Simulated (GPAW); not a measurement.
# Local fields in the dielectric function of SnS (Pnma), part 2 of 2

Aim: the dielectric function of SnS (Pnma), with and without local fields.

GPAW 26.7.0; PBE and many-body steps on it, plane waves.

So far. Step 4 (ALDA response): The static value is 15.49. Step 5 (RPA response, local-field cutoff (4×6×6 mesh, 257 …): The static value is 16.19.

### 6. RPA response, fewer bands (4×6×6 mesh, 45 bands, screening to 50 eV, broadening 0.2 eV)

Level of this step: linear response, RPA, on PBE, plane waves, PAW (GPAW).

File run.py:

```python
import json
import numpy as np
from gpaw.mpi import world
from gpaw.response.df import DielectricFunction

df = DielectricFunction('full.gpw',
    ecut=50,
    nbands=45,
    eta=0.2,
    frequencies={'type': 'nonlinear', 'domega0': 0.05, 'omega2': 10.0},
    intraband=False,
    txt='df.txt')
res = {'optical': {}, 'eels': []}
for d in 'xyz':
    y0, y = df.get_dielectric_function(direction=d, xc='RPA', filename=None)
    res['optical'][d] = [y0.real, y0.imag, y.real, y.imag]
res['w'] = df.get_frequencies()
for q_c in []:
    res['eels'].append(df.get_eels_spectrum(q_c=q_c, xc='RPA', filename=None))

if world.rank == 0:
    with open('result.json', 'w') as f:
        json.dump(res, f, default=lambda x: x.tolist())
```

Launch:

```sh
mpirun -n 8 gpaw python run.py
```

Numbers of over 12 decimals in the logs are rounded to 6 here.

The program printed:

```text
Using integrator: PointIntegrator
NonLinearFrequencyDescriptor(from 0.000 to 25.921 eV, 251 points)
Nonperiodic BCs:  [False False False]
Using integrator: PointIntegrator
NonLinearFrequencyDescriptor(from 0.000 to 25.921 eV, 251 points)
Nonperiodic BCs:  [False False False]

Calculating chi0 body with:
    Ground state adapter containing:
    Number of spins: 1
    Number of kpoints: 144
    Number of irreducible kpoints: 76
    Number of completely occupied states: 40
    Number of partially occupied states: 40
    Occupied states memory: 16.40625 M / cpu

[...]
Ground state adapter containing:
    Number of spins: 1
    Number of kpoints: 144
    Number of irreducible kpoints: 76
    Number of completely occupied states: 40
    Number of partially occupied states: 40
    Occupied states memory: 16.40625 M / cpu

    Linear response parametrization:
    Number of frequency points: 251
    Planewave cutoff: 50.0
    Number of bands: 45
    Number of planewaves: 161
    Broadening (eta): 0.2
Integrating chi0 head and wings.

Symmetries of q_c:
    Direct symmetries (Uq -> q): 2
    Indirect symmetries (TUq -> q): 0
In total 2 allowed symmetries.

  [... matrices ...]
76 groups of equivalent kpoints. 47.222222% reduction.

Integral kind: spectral function wings
```

Elapsed: 9.7 s, on 8 MPI ranks of Arm Neoverse V1, shared host; peak memory 4.3 GiB.

This step gave:

- ε at zero frequency: 12.78
- the same without local fields: 13.74

### 7. RPA response, scissors (4×6×6 mesh, 257 bands, screening to 50 eV, broadening 0.2 eV)

Edit run.py of step 6 so:

```diff
@@ -7,3 +7,3 @@
     ecut=50,
-    nbands=45,
+    nbands=257,
     eta=0.2,
@@ -11,2 +11,3 @@
     intraband=False,
+    eshift=0.5,
     txt='df.txt')
```

Launch:

```sh
mpirun -n 8 gpaw python run.py
```

The program printed:

```text
Using integrator: PointIntegrator
NonLinearFrequencyDescriptor(from 0.000 to 77.361 eV, 369 points)
Nonperiodic BCs:  [False False False]
Using integrator: PointIntegrator
NonLinearFrequencyDescriptor(from 0.000 to 77.361 eV, 369 points)
Nonperiodic BCs:  [False False False]

Calculating chi0 body with:
    Ground state adapter containing:
    Number of spins: 1
    Number of kpoints: 144
    Number of irreducible kpoints: 76
    Number of completely occupied states: 40
    Number of partially occupied states: 40
    Occupied states memory: 16.40625 M / cpu

[...]
Ground state adapter containing:
    Number of spins: 1
    Number of kpoints: 144
    Number of irreducible kpoints: 76
    Number of completely occupied states: 40
    Number of partially occupied states: 40
    Occupied states memory: 16.40625 M / cpu

    Linear response parametrization:
    Number of frequency points: 369
    Planewave cutoff: 50.0
    Number of bands: 257
    Number of planewaves: 161
    Broadening (eta): 0.2
Integrating chi0 head and wings.

Symmetries of q_c:
    Direct symmetries (Uq -> q): 2
    Indirect symmetries (TUq -> q): 0
In total 2 allowed symmetries.

  [... matrices ...]
76 groups of equivalent kpoints. 47.222222% reduction.

Integral kind: spectral function wings
```

The job ended after 85 s (8 MPI ranks; peak memory 6.1 GiB; 11 min of CPU time).

Numbers from this step:

| Property | Result |
| --- | --- |
| ε at zero frequency | 12.83 |
| the same without local fields | 14.17 |

The static value is 12.83.

The ε₂ has structure finer than the step of the table below, so its rows give means over 2 eV, whole bins alone (the curve runs from 0 to 39.8 eV). Peaks (eV: height): xx, no local fields 2.4: 15.4, 4.0: 16.8; xx, local fields 2.4: 14.4; yy, no local fields 3.0: 23.6; yy, local fields 3.0: 21.3; zz, no local fields 3.8: 19.4.

RPA, broadening 0.2 eV. The ε₂ by photon energy; means over each step:

```tsv
photon energy (eV)	xx, no local fields	xx, local fields	yy, no local fields	yy, local fields	zz, no local fields	zz, local fields
2	8.22	7.71	9.30	8.07	6.87	5.89
4	14.8	13.0	15.9	14.8	16.5	14.8
6	8.53	7.10	8.45	7.51	7.65	6.82
8	3.83	3.26	3.55	3.18	3.50	2.98
10	2.53	2.25	2.22	1.94	2.60	2.17
12	1.22	1.46	1.17	1.15	1.39	1.45
14	0.647	0.761	0.672	0.717	0.718	0.820
16	0.414	0.472	0.415	0.452	0.420	0.469
18	0.267	0.357	0.255	0.320	0.271	0.342
20	0.161	0.308	0.161	0.285	0.157	0.278
22	0.117	0.264	0.112	0.231	0.121	0.247
24	0.258	0.307	0.252	0.294	0.262	0.321
26	0.239	0.284	0.246	0.292	0.255	0.316
28	0.127	0.188	0.126	0.196	0.130	0.200
30	0.0902	0.137	0.0931	0.153	0.0904	0.136
32	0.0834	0.111	0.0810	0.109	0.0796	0.105
34	0.0771	0.0852	0.0775	0.0844	0.0841	0.0932
36	0.0732	0.0722	0.0689	0.0698	0.0712	0.0718
38	0.0745	0.0696	0.0719	0.0664	0.0768	0.0711
```

### 8. RPA response, q off the mesh (4×6×6 mesh, 257 bands, screening to 30 eV, broadening 0.2 eV)

Edit run.py of step 7 so:

```diff
@@ -6,3 +6,3 @@
 df = DielectricFunction('full.gpw',
-    ecut=50,
+    ecut=30,
     nbands=257,
@@ -11,3 +11,2 @@
     intraband=False,
-    eshift=0.5,
     txt='df.txt')
@@ -18,3 +17,3 @@
 res['w'] = df.get_frequencies()
-for q_c in []:
+for q_c in [[0.137, 0, 0]]:
     res['eels'].append(df.get_eels_spectrum(q_c=q_c, xc='RPA', filename=None))
```

Launch:

```sh
mpirun -n 8 gpaw python run.py
```

The program printed:

```text
Using integrator: PointIntegrator
NonLinearFrequencyDescriptor(from 0.000 to 77.361 eV, 369 points)
Nonperiodic BCs:  [False False False]
Using integrator: PointIntegrator
NonLinearFrequencyDescriptor(from 0.000 to 77.361 eV, 369 points)
Nonperiodic BCs:  [False False False]

Calculating chi0 body with:
    Ground state adapter containing:
    Number of spins: 1
    Number of kpoints: 144
    Number of irreducible kpoints: 76
    Number of completely occupied states: 40
    Number of partially occupied states: 40
    Occupied states memory: 16.40625 M / cpu

[...]
Number of frequency points: 369
    Planewave cutoff: 30.0
    Number of bands: 257
    Number of planewaves: 74
    Broadening (eta): 0.2
    comm.size: 8
    kncomm.size: 8
    blockcomm.size: 1

    Memory estimate of potentially large arrays:
        chi0_wGG: 30.832581 M / cpu
Integrating chi0 body.

Symmetries of q_c:
    Direct symmetries (Uq -> q): 1
    Indirect symmetries (TUq -> q): 0
In total 1 allowed symmetries.

  [... matrices ...]
144 groups of equivalent kpoints. 0.0% reduction.

Integral kind: spectral function

--- the script ended with ---
ValueError: Requested k-point is not on the grid. Please check that your q-points of interest are commensurate with the k-point grid.
```

Run time: 89 s. Hardware: 8 MPI ranks; peak memory 4.4 GiB.

The run stopped with an error after 89 s.

The program's words: ValueError: Requested k-point is not on the grid. Please check that your q-points of interest are commensurate with the k-point grid.

The fault put into this input: q off the mesh.

### 9. The runs together

Times are wall times on 8 MPI ranks of Arm Neoverse V1, shared host, good to a factor of about two.

```tsv
run	ε(0)	without local fields	time
RPA response	14.87	16.51	5 min
ALDA response	15.49	16.51	2.6 min
RPA response, local-field cutoff (4×6×6 mesh, 257 bands, screening to 15 eV, broadening 0.2 eV)	16.19	16.51	2.2 min
RPA response, fewer bands (4×6×6 mesh, 45 bands, screening to 50 eV, broadening 0.2 eV)	12.78	13.74	9.7 s
RPA response, scissors (4×6×6 mesh, 257 bands, screening to 50 eV, broadening 0.2 eV)	12.83	14.17	85 s
```

### 10. Summary of results

- RPA response: ε(0) 14.87
- ALDA response: ε(0) 15.49
- RPA response, local-field cutoff (4×6×6 mesh, 257 bands, screening to 15 eV, broadening 0.2 eV): ε(0) 16.19
- RPA response, fewer bands (4×6×6 mesh, 45 bands, screening to 50 eV, broadening 0.2 eV): ε(0) 12.78
- RPA response, scissors (4×6×6 mesh, 257 bands, screening to 50 eV, broadening 0.2 eV): ε(0) 12.83

**Reading.** In the optical limit the electronic ε(0) is 14.87, against 16.51 without local fields. ALDA response: ε(0) = 15.49. RPA response, local-field cutoff (4×6×6 mesh, 257 bands, screening to 15 eV, broadening 0.2 eV): ε(0) = 16.19. RPA response, fewer bands (4×6×6 mesh, 45 bands, screening to 50 eV, broadening 0.2 eV): ε(0) = 12.78. RPA response, scissors (4×6×6 mesh, 257 bands, screening to 50 eV, broadening 0.2 eV): ε(0) = 12.83. ε(0) converges slowly with a Γ-centred mesh, and this one is not shown settled. Unless a shift is named, the levels are those of the density functional, and only a kernel with a long-range part can bind an exciton.

[Paths, hosts, dates, memory and timing lines, banners, echoed tables and standing remarks are left out of the program output.]

[Logs are printed without paths, hosts, clocks, repeated set-up lines and the standing remarks that a program may print on its own settings, such as how far it seeks lower states.]

[Runs of the session that timed out or met a known fault of the program may be left out.]

[Hosts, paths, dates, database ids (printed as entryN), source tags and the programs' standing remarks are cut or masked in the printed files.]
